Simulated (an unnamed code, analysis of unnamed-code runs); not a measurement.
# MgAl2C2(001): segregation of N_C, part 3 of 3

Question: does neutral N_C prefer the (001) surface of MgAl2C2 or the inside, and by how much? The same defect is put at one site in each of several layers from the top towards the middle of one slab. Model: a cell of 90 host atoms with 1 C taken out and 1 N put in.

unnamed code; plane-wave PAW DFT, PBE; a slab with vacuum, neutral defects.

So far. Step 2 (The clean slab): On a dense mesh the slab's energy differs by 2 meV an atom, so the sampling is kept; the layers are compared at one sampling, where most of this error should cancel, which was not tested. Step 3 (Does the supercell reconstruct?): Atoms end at most 0.00 Å from the small cell's positions, so the small cell's structure is at least a local minimum.

### 5. Energies and states

Level of this step: plane-wave PAW DFT, PBE, periodic cell with vacuum; single point of a neutral defect in a slab on the structure relaxed with PBE (unnamed code).

Single points on the relaxed structures give the energies, all at one sampling, and show where the defect's states lie.

layer1_M1.point.pbe/input.yaml

```yaml
crystal:
  lattice:
    - [10.171938, 0.0, 0.0]
    - [-5.085969, 8.809158, 0.0]
    - [0.0, 0.0, 23.0]
  atoms:
    - { symbol: Mg, position: [-0.00023542, 0.00092396, 0.37323066] }
    - { symbol: Mg, position: [-0.00151838, 5.144e-05, 0.62615989] }
    - { symbol: Al, position: [0.11131504, 0.22366698, 0.46159897] }
    - { symbol: Al, position: [0.22219643, 0.11243876, 0.28551588] }
    - { symbol: Al, position: [0.11041007, 0.2232828, 0.71488532] }
    - { symbol: Al, position: [0.22210826, 0.11202862, 0.53770097] }
    - { symbol: C, position: [0.22245675, 0.11256677, 0.44187318] }
    - { symbol: C, position: [0.11120467, 0.22367378, 0.30361799] }
    - { symbol: C, position: [0.22404397, 0.11467625, 0.69722344] }
    - { symbol: C, position: [0.11128815, 0.22368569, 0.55820539] }
    - { symbol: Mg, position: [-6.832e-05, 0.33505102, 0.37317657] }
    - { symbol: Mg, position: [-0.00176428, 0.33430043, 0.62609633] }
    - { symbol: Al, position: [0.11171819, 0.55762157, 0.46191368] }
    - { symbol: Al, position: [0.22224086, 0.44596742, 0.28553419] }
    - { symbol: Al, position: [0.10962327, 0.55609198, 0.71440829] }
    - { symbol: Al, position: [0.22222042, 0.44620746, 0.53767717] }
    - { symbol: C, position: [0.22254852, 0.44597676, 0.44188815] }
    - { symbol: C, position: [0.11101941, 0.55692607, 0.30358521] }
    - { symbol: C, position: [0.22418211, 0.4455308, 0.69738406] }
    - { symbol: C, position: [0.11130203, 0.55633209, 0.55805029] }
    - { symbol: Mg, position: [0.00027495, 0.66808485, 0.37315509] }
    - { symbol: Mg, position: [-0.01175201, 0.66221033, 0.6298855] }
    - { symbol: Al, position: [0.11165788, 0.89006554, 0.46193149] }
    - { symbol: Al, position: [0.22227116, 0.77910879, 0.28549608] }
    - { symbol: Al, position: [0.10955936, 0.88956708, 0.71444061] }
    - { symbol: Al, position: [0.22073601, 0.77832671, 0.5393129] }
    - { symbol: C, position: [0.22232535, 0.7792096, 0.44172798] }
    - { symbol: C, position: [0.111157, 0.89026687, 0.30342481] }
    - { symbol: C, position: [0.22220593, 0.77915651, 0.69734371] }
    - { symbol: C, position: [0.11126518, 0.89096953, 0.55805535] }
    - { symbol: Mg, position: [0.33358894, 0.00116952, 0.37325183] }
    - { symbol: Mg, position: [0.33304421, 0.00185668, 0.62713663] }
    - { symbol: Al, position: [0.44470348, 0.22385698, 0.46190251] }
    - { symbol: Al, position: [0.5555987, 0.11243913, 0.28549846] }
    - { symbol: Al, position: [0.44593332, 0.22699168, 0.71461675] }
    - { symbol: Al, position: [0.55537669, 0.11270391, 0.5385249] }
    - { symbol: C, position: [0.55528338, 0.11231477, 0.4421335] }
    - { symbol: C, position: [0.44456474, 0.22369764, 0.30350404] }
    - { symbol: C, position: [0.55666227, 0.11548572, 0.69709611] }
    - { symbol: C, position: [0.44425165, 0.22392472, 0.55872792] }
    - { symbol: Mg, position: [0.33352075, 0.33480092, 0.37299701] }
    - { symbol: Mg, position: [0.32736429, 0.33179118, 0.62497191] }
    - { symbol: Al, position: [0.4448482, 0.5569698, 0.46186058] }
    - { symbol: Al, position: [0.55559944, 0.44585554, 0.28535175] }
    - { symbol: Al, position: [0.44611875, 0.55495653, 0.7147356] }
    - { symbol: Al, position: [0.55547556, 0.44577208, 0.53855356] }
    - { symbol: C, position: [0.55569006, 0.44585901, 0.44197281] }
    - { symbol: C, position: [0.44454277, 0.55700346, 0.30343497] }
    - { symbol: "N", position: [0.55050135, 0.44323601, 0.69583837] }
    - { symbol: C, position: [0.44427133, 0.5564288, 0.55880315] }
    - { symbol: Mg, position: [0.33376422, 0.66866401, 0.37331337] }
    - { symbol: Mg, position: [0.33338595, 0.66718841, 0.62718334] }
    - { symbol: Al, position: [0.44372022, 0.89000011, 0.4624313] }
    - { symbol: Al, position: [0.55573709, 0.77931621, 0.2855304] }
    - { symbol: Al, position: [0.44457846, 0.89029299, 0.71493733] }
    - { symbol: Al, position: [0.55529679, 0.77880053, 0.53848503] }
    - { symbol: C, position: [0.55518588, 0.77905962, 0.44215884] }
    - { symbol: C, position: [0.44451469, 0.8902938, 0.30350243] }
    - { symbol: C, position: [0.55662644, 0.77717226, 0.69697384] }
    - { symbol: C, position: [0.44422632, 0.8901987, 0.55871135] }
    - { symbol: Mg, position: [0.66619562, 0.00126051, 0.37347421] }
    - { symbol: Mg, position: [0.66891642, 0.00255625, 0.62691474] }
    - { symbol: Al, position: [0.77751959, 0.22366024, 0.46202158] }
    - { symbol: Al, position: [0.88888907, 0.1124856, 0.28567274] }
    - { symbol: Al, position: [0.77919536, 0.22553617, 0.71522492] }
    - { symbol: Al, position: [0.88902802, 0.11249805, 0.53771575] }
    - { symbol: C, position: [0.88882716, 0.1124636, 0.44195253] }
    - { symbol: C, position: [0.77778925, 0.22366047, 0.3036559] }
    - { symbol: C, position: [0.88836275, 0.11226312, 0.69723222] }
    - { symbol: C, position: [0.7780562, 0.22384961, 0.55803062] }
    - { symbol: Mg, position: [0.66647558, 0.33463552, 0.37305562] }
    - { symbol: Mg, position: [0.67471724, 0.33839853, 0.62684992] }
    - { symbol: Al, position: [0.77744569, 0.55673707, 0.46183722] }
    - { symbol: Al, position: [0.88881447, 0.44582711, 0.28544222] }
    - { symbol: Al, position: [0.77329939, 0.55474777, 0.72595219] }
    - { symbol: Al, position: [0.88998176, 0.44675536, 0.53788617] }
    - { symbol: C, position: [0.88905045, 0.44612372, 0.4420759] }
    - { symbol: C, position: [0.77778429, 0.55697539, 0.30339446] }
    - { symbol: C, position: [0.8863737, 0.44581541, 0.69498224] }
    - { symbol: C, position: [0.7774216, 0.55673694, 0.55886685] }
    - { symbol: Mg, position: [0.6669491, 0.66813109, 0.37305027] }
    - { symbol: Mg, position: [0.67449588, 0.67255238, 0.62681698] }
    - { symbol: Al, position: [0.77741236, 0.8898743, 0.46203715] }
    - { symbol: Al, position: [0.8890179, 0.77919834, 0.28541381] }
    - { symbol: Al, position: [0.77915511, 0.8898181, 0.71518342] }
    - { symbol: Al, position: [0.88984118, 0.77923066, 0.53789207] }
    - { symbol: C, position: [0.88893945, 0.77897434, 0.44203598] }
    - { symbol: C, position: [0.77787919, 0.89021517, 0.30366435] }
    - { symbol: C, position: [0.88637567, 0.77672486, 0.69498761] }
    - { symbol: C, position: [0.77799781, 0.89027035, 0.55796986] }
basis:
  ecutwfc: 420
  xc_grid: 2
hamiltonian:
  xc: pbe
kpoints:
  mp_grid: { grid: [2, 2, 1] }
magnetization:
  spin_polarized: true
  initial_magnetization: 1
  spin_locking: { lock_magnetization: hard }
scf:
  occupations: { method: fermi_dirac, width: 0.01 }
  max_iter: 100
output:
  forces: true
  eigenvalues: true
  eigenstates: { localisation: true }
  populations: true
checkpoint:
  write: "../layer1_M1.point.pbe.run"
  compress: false
  write_wavefunctions: false
  write_every: 100000
```

Launch:

```
dft run input.yaml --threads 4 --pin off --max-ram 18841MiB --backend cpu --events-out ev --progress --plain --runs-dir out
```

Numbers of over 12 decimals in the logs are rounded to 6 here.

What it wrote:

```text
[...]
Crystal: 90 atoms, lattice volume = 2060.943 Å³
Basis set: ecut = 420 eV, 40121 PW (Γ), exchange–correlation on 144×144×320 points (8 copies of the dense FFT grid, shifted against one another)
Bands: 307, of which v1, the nominal top of the filled ones, is band 217 counted from 1 (216 counted from 0)
Symmetry: 1 space group operations
[...]
k-points: 4
[...]
Starting moments: Σ|m| = 1 μB on 90 of 90 sites
[...]
SCF iter   1: F=—  HF=-63232.511138 eV  |F-HF|=—  |Δ(HF+E_count)|=         —  Δρ=4.76e-2 (↑4.74e-2 ↓4.76e-2)  dr2=3.43e2  dr2_m=7.60e-3  M=1.000 μB ∫|m|=1.001 μB  β_m=0.30  ethr=3.10e-3  ⟨swp⟩=7.2  Hψ=12120  notcnv=0  defer=329
[...]
SCF iter  14: F=-63138.415395 eV  HF=-63138.415395 eV  |F-HF|=4.37e-11  |Δ(HF+E_count)|=   1.74e-8  Δρ=2.96e-7 (↑2.96e-7 ↓2.29e-7)  dr2=6.01e-9  dr2_m=3.69e-10  M=1.000 μB ∫|m|=1.050 μB  ethr=9.67e-12  ⟨swp⟩=5.0  Hψ=6844  notcnv=0
SCF 1 converged in 14 iterations: F = -63138.415395 eV  dr2 = 6.01e-9
[...]
SCF converged after 14 iterations
[...]
Magnetization: 1.0000 μB (217.0000 up, 216.0000 down)
Absolute magnetization: 1.0547 μB (∫|ρ↑−ρ↓|, with the PAW one-centre terms)
[...]
Per-site moments (μB) at R_I (Å): [(0.00022055, 1.037595), (0.00682387, 1.029784), (0.000118784, 0.828979), [... 87 left out ...]
Free energy (F): -63138.415395 eV
[...]
Internal energy: -63138.415395 eV  (E = F + TS)
E sigma→0 (E₀):  -63138.415395 eV
Fermi energy:    3.760375 (↑ 3.890694, ↓ 3.029212) eV
[...]
--- Forces (eV/Å), atoms counted from 1 ---
  atom   1  Mg     0.00191183     0.00431101    -0.00027766
  atom   2  Mg    -0.00021203     0.00229886     0.00206242
  [... 32 atoms left out ...]
  atom  35  Al    -0.00024909    -0.01383634    -0.00988487
  [... 3 atoms left out ...]
  atom  39  C     -0.00769209    -0.00174855     0.00627328
  [... 2 atoms left out ...]
  atom  42  Mg    -0.00569259    -0.00580103     0.00396649
  [... 2 atoms left out ...]
  atom  45  Al    -0.02098262     0.01048581    -0.01538612
  [... 3 atoms left out ...]
  atom  49  N     -0.00102839    -0.00522790    -0.01483706
  [... 22 atoms left out ...]
  atom  72  Mg    -0.00210917     0.00294128     0.01743455
  [... 2 atoms left out ...]
  atom  75  Al     0.02219543     0.01290668    -0.01243063
  [... 3 atoms left out ...]
  atom  79  C     -0.00114953     0.00050328    -0.00664994
[...]
atom  82  Mg     0.00655198    -0.00582804     0.01842227
[...]
atom  89  C     -0.00287159    -0.00262899    -0.00879686
  [... 1 atom left out ...]
  max |Σ_I F_I| component: 1.56e-5 eV/Å
--- Band table (eV; the first three rows and the last of 8) ---
[...]
[... further k-points left out ...]
--- Löwdin populations: 90 sites ---
  site symbol       q [e]    m [muB]
     0     Mg      8.3986     0.0006
     1     Mg      8.4103     0.0120
[...]
34     Al      2.3048     0.0370
[...]
38      C      5.2948     0.0048
[...]
41     Mg      8.4155     0.0151
[...]
44     Al      2.3049     0.0382
[...]
48      N      6.1110     0.0718
[...]
71     Mg      8.4147     0.0090
  [... 2 atoms left out ...]
    74     Al      2.5552     0.5666
  [... 3 atoms left out ...]
    78      C      5.3359     0.0363
  [... 2 atoms left out ...]
    81     Mg      8.4146     0.0089
  [... 6 atoms left out ...]
    88      C      5.3357     0.0366
  [... 1 atom left out ...]
  spilling = 0.009919 (of n_electrons = 433.000000)
```

The job ended after 5.3 min (4 threads of Arm Neoverse V1, shared host; peak memory 12 GiB).

From eigenstates.tsv, first k-point; energies on the run's zero. The participation number counts the atoms that a state is spread over, of 90; bands count from 0.

| spin | band | energy (eV) | occupation | participation | largest share on | share |
| --- | --- | --- | --- | --- | --- | --- |
| down | 210 | 1.966 | 1.00 | 38.0 | C29 | 0.06 |
| down | 211 | 1.982 | 1.00 | 44.0 | C79 | 0.05 |
| down | 212 | 2.087 | 1.00 | 38.1 | C29 | 0.06 |
| down | 213 | 2.107 | 1.00 | 27.2 | C79 | 0.08 |
| down | 214 | 2.201 | 1.00 | 24.8 | C38 | 0.06 |
| down | 215 | 2.203 | 1.00 | 26.7 | C8 | 0.06 |
| down | 216 | 3.849 | 0.00 | 30.9 | Al45 | 0.08 |
| down | 217 | 4.245 | 0.00 | 35.9 | Al44 | 0.06 |
| down | 218 | 4.486 | 0.00 | 44.3 | Al64 | 0.07 |
| down | 219 | 4.540 | 0.00 | 49.9 | Al85 | 0.05 |
| down | 220 | 4.548 | 0.00 | 41.3 | Al55 | 0.10 |
| up | 211 | 1.975 | 1.00 | 41.4 | C79 | 0.05 |
| up | 212 | 2.081 | 1.00 | 40.7 | C29 | 0.06 |
| up | 213 | 2.097 | 1.00 | 30.5 | C69 | 0.07 |
| up | 214 | 2.201 | 1.00 | 24.3 | C38 | 0.06 |
| up | 215 | 2.201 | 1.00 | 25.6 | C8 | 0.06 |
| up | 216 | 3.433 | 1.00 | 7.1 | Al75 | 0.34 |
| up | 217 | 4.110 | 0.00 | 35.0 | Al75 | 0.07 |
| up | 218 | 4.366 | 0.00 | 23.5 | Al45 | 0.11 |
| up | 219 | 4.466 | 0.00 | 40.9 | Al64 | 0.06 |
| up | 220 | 4.504 | 0.00 | 42.4 | Al35 | 0.07 |
| up | 221 | 4.538 | 0.00 | 51.9 | Al14 | 0.05 |

Under PBE, periodic cell with vacuum at the first k-point of a 2×2×1 Γ-centred mesh, the highest filled state is spin up, spread over 7 of 90 atoms, and the lowest empty one, 0.42 eV above it, is spin down, spread over 31 of 90 atoms.

Valence electrons by atom (Löwdin), nearest atoms first, with the excess over far atoms of the same element, which can also hold differences between inequivalent host sites (the log counts sites from 0):

| atom | distance from the centre (Å) | electrons | excess |
| --- | --- | --- | --- |
| N49 | 0.05 | 6.111 | - |
| Al35 | 1.97 | 2.305 | -0.068 |
| Al45 | 1.97 | 2.305 | -0.067 |
| Al75 | 2.03 | 2.555 | 0.183 |
| Mg72 | 2.56 | 8.415 | 0.016 |
| Mg82 | 2.57 | 8.415 | 0.016 |
| Mg42 | 2.60 | 8.416 | 0.016 |
| C79 | 3.36 | 5.336 | 0.028 |

The largest moments in the atoms' spheres: Al75 0.07, N49 0.05, C89 0.03, C79 0.03, Mg2 0.01, Mg12 0.01 μB.

Against the clean slab and C (diamond) and N (N2 molecule):

| layer | depth (Å) | total moment (μB) | formation energy (eV) | against the deepest layer (eV) |
| --- | --- | --- | --- | --- |
| 1 | 0.41 | 1 | -0.83 | -0.22 |
| 2 | 3.60 | 1 | -0.61 | 0.00 |

### 6. Results

```yaml
highest_less_deepest_of_the_layers_obtained_pbe: -0.22 eV
layer_of_the_lowest_energy_pbe: 1
```

In words: Under PBE N_C is 0.22 eV lower in layer 1 than in layer 2, 3.6 Å down, so it segregates to the surface. At 600 K the Boltzmann factor between the best layer and the deepest is about 70 a site, entropy of vibration left out. The clean slab's gap at this sampling is 1.73 eV. Limits: neutral states alone; one site a layer, which need not be the same crystallographic site in every layer, at most four layers; one defect on one side of the slab, 10.2 Å from its images and with no dipole correction; the deepest layer of so thin a slab is not yet bulk, and the thickness was not varied; the in-plane lattice is the database's, not relaxed here; no adsorbates, no temperature.

[Logs are printed without paths, hosts, clocks, repeated set-up lines and the standing remarks that a program may print on its own settings, such as how far it seeks lower states.]

[Hosts, paths, dates, database ids (printed as entryN), source tags and the programs' standing remarks are cut or masked in the printed files.]

[Maps of the electrostatic potential energy from the unnamed code leave out the sawtooth potential of an applied field or a dipole correction, so their vacuum need not be flat.]
